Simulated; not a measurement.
## Cu_i (void) (+1) in a 54-atom cell of SrO (Fm-3m)

One charge state (+1) of a interstitial in SrO (Fm-3m), run in a cell of 54 host atoms with 1 Cu put in.

Method: plane-wave PAW DFT, r2SCAN; relaxation and single points of a defect supercell at fixed charge in a uniform background.

### Step 1. Starting point

The cell holds 55 atoms: 27 Sr, 27 O and 1 Cu. Cell: a = 10.947 Å, b = 10.947 Å, c = 10.947 Å, α = 60.0°, β = 60.0°, γ = 60.0°. It derives from SrO (space group Fm-3m). Nearest the centre at fractional (0.250, 0.250, 0.917): Cu55 at 0.00 Å, O26 at 2.23 Å, Sr1 at 2.23 Å, Sr11 at 2.23 Å, O20 at 2.23 Å, Sr23 at 2.23 Å, O8 at 2.23 Å, O30 at 2.23 Å. The cell carries charge +1.

The host's dielectric constants go in as inputs: 3.86 for the electrons alone, 21.43 with the ions, computed on the host (DFPT, PBEsol, on the r2SCAN cell), and a cell off the functional's own equilibrium shifts the ionic part.

The cell's shortest repeat is 10.9 Å.

### Step 2. Relaxation, r2SCAN

Each atom starts 0.05 Å or so off its site in a random direction: a symmetric start keeps its symmetry, and would miss off-centre moves and Jahn–Teller distortions. Forces are taken at one point at (¼, ¼, ¼). The cell holds 1 electron fewer than the neutral one, with a uniform background that keeps it neutral on the whole.

Input file qp1.relax/input.yaml:

```yaml
crystal:
  lattice:
    - [0.0, 7.74040792, 7.74040792]
    - [7.74040792, 0.0, 7.74040792]
    - [7.74040792, 7.74040792, 0.0]
  atoms:
    - { symbol: Sr, position: [0.16666667, 0.16666667, 0.16666667] }
    - { symbol: O, position: [0.0, 0.0, 0.0] }
    - { symbol: Sr, position: [0.16666667, 0.16666667, 0.5] }
    - { symbol: O, position: [0.0, 0.0, 0.33333333] }
    - { symbol: Sr, position: [0.16666667, 0.16666667, 0.83333333] }
    - { symbol: O, position: [0.0, 0.0, 0.66666667] }
    - { symbol: Sr, position: [0.16666667, 0.5, 0.16666667] }
    - { symbol: O, position: [0.0, 0.33333333, 0.0] }
    - { symbol: Sr, position: [0.16666667, 0.5, 0.5] }
    - { symbol: O, position: [0.0, 0.33333333, 0.33333333] }
    - { symbol: Sr, position: [0.16666667, 0.5, 0.83333333] }
    - { symbol: O, position: [0.0, 0.33333333, 0.66666667] }
    - { symbol: Sr, position: [0.16666667, 0.83333333, 0.16666667] }
    - { symbol: O, position: [0.0, 0.66666667, 0.0] }
    - { symbol: Sr, position: [0.16666667, 0.83333333, 0.5] }
    - { symbol: O, position: [0.0, 0.66666667, 0.33333333] }
    - { symbol: Sr, position: [0.16666667, 0.83333333, 0.83333333] }
    - { symbol: O, position: [0.0, 0.66666667, 0.66666667] }
    - { symbol: Sr, position: [0.5, 0.16666667, 0.16666667] }
    - { symbol: O, position: [0.33333333, 0.0, 0.0] }
    - { symbol: Sr, position: [0.5, 0.16666667, 0.5] }
    - { symbol: O, position: [0.33333333, 0.0, 0.33333333] }
    - { symbol: Sr, position: [0.5, 0.16666667, 0.83333333] }
    - { symbol: O, position: [0.33333333, 0.0, 0.66666667] }
    - { symbol: Sr, position: [0.5, 0.5, 0.16666667] }
    - { symbol: O, position: [0.33333333, 0.33333333, 0.0] }
    - { symbol: Sr, position: [0.5, 0.5, 0.5] }
    - { symbol: O, position: [0.33333333, 0.33333333, 0.33333333] }
    - { symbol: Sr, position: [0.5, 0.5, 0.83333333] }
    - { symbol: O, position: [0.33333333, 0.33333333, 0.66666667] }
    - { symbol: Sr, position: [0.5, 0.83333333, 0.16666667] }
    - { symbol: O, position: [0.33333333, 0.66666667, 0.0] }
    - { symbol: Sr, position: [0.5, 0.83333333, 0.5] }
    - { symbol: O, position: [0.33333333, 0.66666667, 0.33333333] }
    - { symbol: Sr, position: [0.5, 0.83333333, 0.83333333] }
    - { symbol: O, position: [0.33333333, 0.66666667, 0.66666667] }
    - { symbol: Sr, position: [0.83333333, 0.16666667, 0.16666667] }
    - { symbol: O, position: [0.66666667, 0.0, 0.0] }
    - { symbol: Sr, position: [0.83333333, 0.16666667, 0.5] }
    - { symbol: O, position: [0.66666667, 0.0, 0.33333333] }
    - { symbol: Sr, position: [0.83333333, 0.16666667, 0.83333333] }
    - { symbol: O, position: [0.66666667, 0.0, 0.66666667] }
    - { symbol: Sr, position: [0.83333333, 0.5, 0.16666667] }
    - { symbol: O, position: [0.66666667, 0.33333333, 0.0] }
    - { symbol: Sr, position: [0.83333333, 0.5, 0.5] }
    - { symbol: O, position: [0.66666667, 0.33333333, 0.33333333] }
    - { symbol: Sr, position: [0.83333333, 0.5, 0.83333333] }
    - { symbol: O, position: [0.66666667, 0.33333333, 0.66666667] }
    - { symbol: Sr, position: [0.83333333, 0.83333333, 0.16666667] }
    - { symbol: O, position: [0.66666667, 0.66666667, 0.0] }
    - { symbol: Sr, position: [0.83333333, 0.83333333, 0.5] }
    - { symbol: O, position: [0.66666667, 0.66666667, 0.33333333] }
    - { symbol: Sr, position: [0.83333333, 0.83333333, 0.83333333] }
    - { symbol: O, position: [0.66666667, 0.66666667, 0.66666667] }
    - { symbol: Cu, position: [0.25, 0.25, 0.916667] }
  host:
    repeats: [3, 3, 3]
    atoms:
      - { symbol: Sr, position: [0.5, 0.5, 0.5] }
      - { symbol: O, position: [0.0, 0.0, 0.0] }
total_charge: 1
basis:
  ecutwfc: 500
  xc_grid: 2
hamiltonian:
  xc: r2scan
  pseudopotentials: { kind: paw, paw: { folder: soft_1 } }
kpoints:
  mp_grid: { grid: [1, 1, 1], shift: [0.25, 0.25, 0.25] }
scf:
  occupations: { method: fixed }
  max_iter: 60
output:
  forces: true
  charged_corrections:
    epsilon: 3.86
    static_epsilon: 21.43
    defect_position: [0.25, 0.25, 0.916667]
relax:
  f_tol: 0.02
  max_steps: 80
  random_displacement: { amplitude: 0.05, seed: 7983 }
checkpoint:
  write: "../qp1.relax.run"
  compress: false
  write_wavefunctions: true
  write_every: 100000
```

Launch:

```bash
$ dft run input.yaml --threads 4 --pin off --max-ram 15073MiB --backend cpu --events-out ev --progress --plain --runs-dir out
```

Numbers of over 12 decimals in the logs are rounded to 6 here.

The program printed:

```text
[... repeated set-up lines and file paths are left out, and long positions are rounded to six places ...]
Engine: dft, aarch64-unknown-linux-gnu
Pseudopotentials: kind: paw
Pseudopotential: Sr, paw, valence charge 10, recommended cutoff 500 eV (meta_gga), soft_1/Sr.paw
Pseudopotential: O, paw, valence charge 6, recommended cutoff 500 eV (meta_gga), soft_1/O.paw
Pseudopotential: Cu, paw, valence charge 19, recommended cutoff 500 eV (meta_gga), soft_1/Cu.paw
Functional definition: r2SCAN
  parameter k0 = 0.174
  parameter k1 = 0.065
  parameter a1 = 4.9479
  exchange = r2scan_x(k0 = k0, k1 = k1, a1 = a1)
  correlation = r2scan_c
Crystal: 55 atoms, lattice volume = 927.516 Å³
Basis set: ecut = 500 eV, 23505 PW (Γ), exchange–correlation on 160×160×160 points (8 copies of the dense FFT grid, shifted against one another)
Bands: 280, of which v1, the nominal top of the filled ones, is band 225 counted from 1 (224 counted from 0)
Symmetry: 1 space group operations
k-points: 1
Non-local potential: Sr, projectors of the file, l = 0: 3, l = 1: 2, l = 2: 2
Non-local potential: O, projectors of the file, l = 0: 2, l = 1: 2, l = 2: 1
Non-local potential: Cu, projectors of the file, l = 0: 3, l = 1: 2, l = 2: 3, l = 3: 1
PAW form: soft (Blöchl's): semilocal exchange-correlation on the pseudo side does not see the compensation charge
PAW frozen core: Sr, regenerated for the run's functional (the file was generated under x = pbe(κ = 0.804, μ = 0.219515), c = pbe(β = 0.066725))
PAW frozen core: O, regenerated for the run's functional (the file was generated under x = pbe(κ = 0.804, μ = 0.219515), c = pbe(β = 0.066725))
PAW frozen core: Cu, regenerated for the run's functional (the file was generated under x = pbe(κ = 0.804, μ = 0.219515), c = pbe(β = 0.066725))
PAW one-centre angular grid: Sr, 302 points (default); XC on 160 Gauss nodes
PAW one-centre angular grid: O, 302 points (default); XC on 160 Gauss nodes
PAW one-centre angular grid: Cu, 590 points (default); XC on 160 Gauss nodes
Initial density: superposition of atomic densities (chi_scale 0.1, normalization cell, long waves kept (reshape's long-wave potential 0.07 eV rms))
Initial wavefunctions: pseudopotential atomic-orbital guess
Functional: x = r2scan, c = r2scan; τ floored in thin density (d = 2e-4 eV/Å³)
SCF iter   1: F=—  HF=-118064.898463 eV  |F-HF|=—  |Δ(HF+E_count)|=         —  Δρ=7.32e-2  dr2=4.01e1  dr2_τ=1.92e0  ethr=3.10e-3  ⟨swp⟩=8.0  Hψ=1266  notcnv=0  defer=52
preconditioner: auto → Resta (q_TF=auto, 2.418 Å⁻¹)  ε∞=3.3  [insulator: Δε(μ)=2.507 eV  Ē_g=15.796 eV  n_scr=228 (ndim 8)  ℏωp=24.0 eV  f_vac=0.000  ε∞_Penn≈3.3]
SCF iter   2: F=—  HF=-118063.840380 eV  |F-HF|=—  |Δ(HF+E_count)|=    1.06e0  Δρ=3.01e-2  dr2=1.05e1  dr2_τ=1.27e0  ethr=3.10e-3  ⟨swp⟩=3.0  Hψ=502  notcnv=0  defer=52
SCF iter   3: F=—  HF=-118063.679320 eV  |F-HF|=—  |Δ(HF+E_count)|=   1.61e-1  Δρ=1.66e-2  dr2=2.70e0  dr2_τ=1.37e-1  ethr=2.33e-3  ⟨swp⟩=2.0  Hψ=390  notcnv=0  defer=51
SCF iter   4: F=—  HF=-118064.871462 eV  |F-HF|=—  |Δ(HF+E_count)|=    1.19e0  Δρ=1.75e-2  dr2=1.70e0  dr2_τ=5.10e-2  ethr=6.00e-4  ⟨swp⟩=3.0  Hψ=614  notcnv=0  defer=52
SCF iter   5: F=—  HF=-118064.401880 eV  |F-HF|=—  |Δ(HF+E_count)|=   4.70e-1  Δρ=3.21e-3  dr2=6.50e-2  dr2_τ=4.50e-3  ethr=3.78e-4  ⟨swp⟩=6.0  Hψ=619  notcnv=0  defer=53
SCF iter   6: F=—  HF=-118064.418642 eV  |F-HF|=—  |Δ(HF+E_count)|=   1.68e-2  Δρ=9.66e-4  dr2=5.95e-3  dr2_τ=5.57e-4  ethr=1.44e-5  ⟨swp⟩=4.0  Hψ=529  notcnv=0  defer=53
SCF iter   7: F=—  HF=-118064.422153 eV  |F-HF|=—  |Δ(HF+E_count)|=   3.51e-3  Δρ=4.19e-4  dr2=1.10e-3  dr2_τ=9.98e-5  ethr=1.32e-6  ⟨swp⟩=2.0  Hψ=318  notcnv=0  defer=53
SCF iter   8: F=—  HF=-118064.422472 eV  |F-HF|=—  |Δ(HF+E_count)|=   3.19e-4  Δρ=2.46e-4  dr2=4.22e-4  dr2_τ=4.46e-5  ethr=2.44e-7  ⟨swp⟩=2.0  Hψ=420  notcnv=0  defer=53
SCF iter   9: F=-118064.422427 eV  HF=-118064.422429 eV  |F-HF|=1.46e-6  |Δ(HF+E_count)|=   4.34e-5  Δρ=2.66e-5  dr2=5.01e-6  dr2_τ=6.37e-7  ethr=2.22e-9  ⟨swp⟩=4.0  Hψ=1236  notcnv=0
SCF 1 converged in 9 iterations: F = -118064.422427 eV  dr2 = 5.01e-6
  greatest PAW one-centre occupation: 1.002 electrons in one spin orbital (limit 2), on the Cu atom at site 54 (counted from 0), in its partial waves of l = 0
relax step   1: F+E_penalty+E_count = -118064.42242750 eV  Δ(F+E_penalty+E_count) = +0.000e0 eV  max|allowed force component| = 3.623e0 eV/Å  Δτ_max = 0.0000 Å  (9 SCF iters, dr2 threshold 1.00e-5 eV, accepted)
[... the SCF cycles and remarks between the steps are left out from here to the last step ...]
relax step   2: F+E_penalty+E_count = -118067.44731329 eV  Δ(F+E_penalty+E_count) = -3.025e0 eV  max|allowed force component| = 9.445e-1 eV/Å  Δτ_max = 0.1950 Å  (7 SCF iters, dr2 threshold 1.00e-4 eV, accepted)
relax step   3: F+E_penalty+E_count = -118067.76291703 eV  Δ(F+E_penalty+E_count) = -3.156e-1 eV  max|allowed force component| = 4.355e-1 eV/Å  Δτ_max = 0.1338 Å  (7 SCF iters, dr2 threshold 5.58e-5 eV, accepted)
relax step   4: F+E_penalty+E_count = -118067.97371404 eV  Δ(F+E_penalty+E_count) = -2.108e-1 eV  max|allowed force component| = 1.424e-2 eV/Å  Δτ_max = 0.0693 Å  (7 SCF iters, dr2 threshold 1.29e-5 eV, accepted)
iter 1 solved again at ethr=7.93e-10 eV; its pass at ethr=3.10e-3 eV (dr2=3.57e-6 eV) is discarded
SCF iter   1: F=—  HF=-118067.973713 eV  |F-HF|=—  |Δ(HF+E_count)|=         —  Δρ=2.25e-5  dr2=3.57e-6  dr2_τ=2.61e-7  ethr=7.93e-10  ⟨swp⟩=1.0  Hψ=707  notcnv=0  defer=51
SCF iter   2: F=—  HF=-118067.973714 eV  |F-HF|=—  |Δ(HF+E_count)|=   7.86e-7  Δρ=1.25e-5  dr2=1.22e-6  dr2_τ=7.42e-8  ethr=7.92e-10  ⟨swp⟩=2.0  Hψ=318  notcnv=0  defer=51
SCF iter   3: F=—  HF=-118067.973715 eV  |F-HF|=—  |Δ(HF+E_count)|=   7.51e-7  Δρ=1.14e-5  dr2=9.47e-7  dr2_τ=1.00e-7  ethr=2.72e-10  ⟨swp⟩=2.0  Hψ=456  notcnv=0  defer=51
SCF iter   4: F=-118067.973715 eV  HF=-118067.973715 eV  |F-HF|=7.30e-8  |Δ(HF+E_count)|=   1.30e-7  Δρ=3.91e-6  dr2=8.20e-8  dr2_τ=1.17e-9  ethr=2.22e-11  ⟨swp⟩=4.0  Hψ=1271  notcnv=0
SCF 5 converged in 4 iterations: F = -118067.973715 eV  dr2 = 8.20e-8
relax step   5: F+E_penalty+E_count = -118067.97371479 eV  Δ(F+E_penalty+E_count) = -7.492e-7 eV  max|allowed force component| = 1.441e-2 eV/Å  Δτ_max = 0.0000 Å  (4 SCF iters, accepted)
NSCF: frozen V_eff on 1 k-points
the band table was solved once a step of the walk had ended and its energy, with any forces and stress, was formed, with the checks that follow a solve (1446 applications of the Hamiltonian). They found nothing against the state; [...]
iter 1 solved again at ethr=1.81e-11 eV; its pass at ethr=3.10e-3 eV (dr2=8.15e-8 eV) is discarded
SCF iter   1: F=—  HF=-118067.973715 eV  |F-HF|=—  |Δ(HF+E_count)|=         —  Δρ=3.91e-6  dr2=8.20e-8  dr2_τ=1.18e-9  ethr=1.81e-11  ⟨swp⟩=1.0  Hψ=777  notcnv=0
SCF iter   2: F=-118067.973715 eV  HF=-118067.973715 eV  |F-HF|=7.23e-8  |Δ(HF+E_count)|=   6.20e-9  Δρ=2.82e-6  dr2=4.85e-8  dr2_τ=1.70e-9  ethr=1.81e-11  ⟨swp⟩=5.0  Hψ=904  notcnv=0
SCF 6 converged in 2 iterations: F = -118067.973715 eV  dr2 = 4.85e-8
NSCF: frozen V_eff on 1 k-points
the band table was solved once a step of the walk had ended and its energy, with any forces and stress, was formed, with the checks that follow a solve (996 applications of the Hamiltonian). They found nothing against the state; [...]
SCF converged after 2 iterations
Free energy (F): -118067.973715 eV
Harris-Foulkes:  -118067.973715 eV  (|F-HF|=7.23e-8)
Internal energy: -118067.973715 eV  (E = F + TS)
E sigma→0 (E₀):  -118067.973715 eV
Fermi energy:    8.672690 eV
--- Per-component energies (eV) ---
  E_band       = -2330.435632
  E_kinetic    = 11207.893393
  E_local      = -31485.367327  (includes V_loc(G=0)·N_el)
  E_nonlocal   = 8588.598552
  E_hartree    = 9819.725126
  E_xc         = -6483.566254
  E_vxc        = -7527.128176  (∫ρ·V_xc dr)
  E_paw        = -79503.605407  (= ΣΔE_a)
  E_vpaw       = -3185.456456  (= ΣTr[D̂ρ^β])
  E_aug_tail   = 0.007709  (compensation charges beyond the density's cutoff)
  E_vtau       = 431.589649  (kinetic-family band-sum trace: ∫τ·v_τ [+ j·A + Jᵃ·Aᵃ] dr)
  E_ewald      = -30206.553012
  E_core_change = -5.106495  (= ΣΔE_core)
  E_smearing   = -0.000000  (= −TS)
  E_closure    = -0.000000  (closes the sum)
  E_deformation_potential = 18.865214  (in the stress; not in F)
  Σ components = -118067.973715   (vs F -118067.973715, Δ=0.00e0)
--- Forces (eV/Å), atoms counted from 1 ---
  atom   1  Sr     0.00268703     0.00114226    -0.00616449
  atom   2  O     -0.00003765     0.00080210    -0.00149241
  [... 2 atoms left out ...]
  atom   5  Sr     0.00214235    -0.00018539    -0.00261672
  [... 2 atoms left out ...]
  atom   8  O      0.00860365    -0.01257752    -0.01229748
  [... 1 atom left out ...]
  atom  10  O     -0.00144741    -0.00151760     0.00258491
  atom  11  Sr    -0.00368028    -0.00249200    -0.00191393
  [... 8 atoms left out ...]
  atom  20  O     -0.01162737     0.00926548    -0.00913774
  [... 2 atoms left out ...]
  atom  23  Sr     0.00196750    -0.00664200    -0.00770988
  [... 2 atoms left out ...]
  atom  26  O      0.00822763     0.00972832     0.01022618
  [... 3 atoms left out ...]
  atom  30  O     -0.00822695    -0.01005508     0.00749699
  [... 24 atoms left out ...]
  atom  55  Cu     0.01438893     0.01001265     0.00663042
  max |Σ_I F_I| component: 3.31e-3 eV/Å
--- Charged-cell corrections in eV (Makov–Payne, q = +1.000 e, ε = 21.430) ---
  F (periodic)     = -118067.973715  (uncorrected; the corrections below are reported, never added to it)
  E_corr1          = +0.099502  (monopole, q²α_M/2εL)
  F Makov-Payne    = -118067.874213  (F + E_corr1; no measured alignment; for a localised charge, not one spread in a band: unchecked)
  no potential alignment in this run, which stands beside a crystal: run the host's input off dft write-host-input, and read the two finished runs by dft place-levels (neither reads a slab, a wire or a sheet, whose cell leaves a vacuum)
--- Band table (eV) ---
  k-point 0: bands = ["-105.6963", "-61.5891", "-61.5837", "-61.5810", [... 272 left out ...] "15.7236", "15.8225", "15.8231", "16.1399"]
--- Relaxed structure (5 steps of the walk, 5 accepted, 0 SCFs on fresh bases) ---
  F+E_penalty+E_count = -118067.97371479 eV   max|allowed force component| = 1.441e-2 eV/Å
  atoms:
    - { symbol: Sr, position: [0.156656, 0.155981, 0.197695] }
    - { symbol: O, position: [-0.001847, -0.002447, 0.001067] }
    [... 2 atoms left out ...]
    - { symbol: Sr, position: [0.156397, 0.155692, 0.822762] }
    [... 2 atoms left out ...]
    - { symbol: O, position: [0.013468, 0.328622, -0.004443] }
    [... 1 atom left out ...]
    - { symbol: O, position: [-0.001810, 0.333908, 0.336510] }
    - { symbol: Sr, position: [0.156457, 0.530974, 0.823046] }
    [... 8 atoms left out ...]
    - { symbol: O, position: [0.329287, 0.012545, -0.004377] }
    [... 2 atoms left out ...]
    - { symbol: Sr, position: [0.532102, 0.155724, 0.822784] }
    [... 2 atoms left out ...]
    - { symbol: O, position: [0.329251, 0.328561, -0.004364] }
    [... 3 atoms left out ...]
    - { symbol: O, position: [0.329443, 0.328556, 0.679418] }
    [... 24 atoms left out ...]
    - { symbol: Cu, position: [0.250718, 0.249415, 0.916007] }
```

The job ended after 2.1 min (4 threads of Arm Neoverse V1, shared host; peak memory 2.3 GiB; 8.3 min of CPU time).

Step by step:

| step | energy less that of the first step (eV) | largest force component (eV/Å) |
| --- | --- | --- |
| 1 | 0.0000 | 3.6234 |
| 2 | -3.0249 | 0.9445 |
| 3 | -3.3405 | 0.4355 |
| 4 | -3.5513 | 0.0142 |
| 5 | -3.5513 | 0.0144 |

The atoms that moved most (Å, from the sites as typed, ahead of the random displacement, the mean shift of all atoms taken out):

| atom | dx | dy | dz | length |
| --- | --- | --- | --- | --- |
| Sr23 | -0.163 | 0.165 | 0.165 | 0.284 |
| Sr5 | -0.164 | -0.164 | -0.164 | 0.283 |
| Sr11 | 0.163 | -0.161 | 0.161 | 0.280 |
| Sr1 | 0.161 | 0.160 | -0.159 | 0.278 |
| O8 | -0.068 | 0.068 | 0.068 | 0.118 |
| O26 | -0.067 | -0.068 | -0.068 | 0.117 |
| O20 | 0.066 | -0.067 | 0.067 | 0.116 |
| O30 | 0.065 | 0.066 | -0.066 | 0.114 |

The largest force component ends at 0.0144 eV/Å, within the tolerance of 0.02 eV/Å. The energy fell by 3.55 eV, counted from the randomly displaced start.

Neighbours of Cu55 at the end:

| atom | distance (Å) |
| --- | --- |
| O30 | 2.115 |
| O20 | 2.117 |
| O8 | 2.121 |
| O26 | 2.121 |
| Sr5 | 2.514 |
| Sr23 | 2.515 |
| Sr11 | 2.517 |
| Sr1 | 2.518 |

[end of part 1 of 2]

[Logs are printed without paths, hosts, clocks, repeated set-up lines and the standing remarks that a program may print on its own settings, such as how far it seeks lower states.]

[Hosts, paths, dates, database ids (printed as entryN), source tags and the programs' standing remarks are cut or masked in the printed files.]

[A defect's name tells the site on which it was built; relaxed atoms can leave that site.]

[For some hosts the program warned that the k-mesh of the response run may be too coarse for force constants and the static dielectric constant; such warnings are not shown here.]
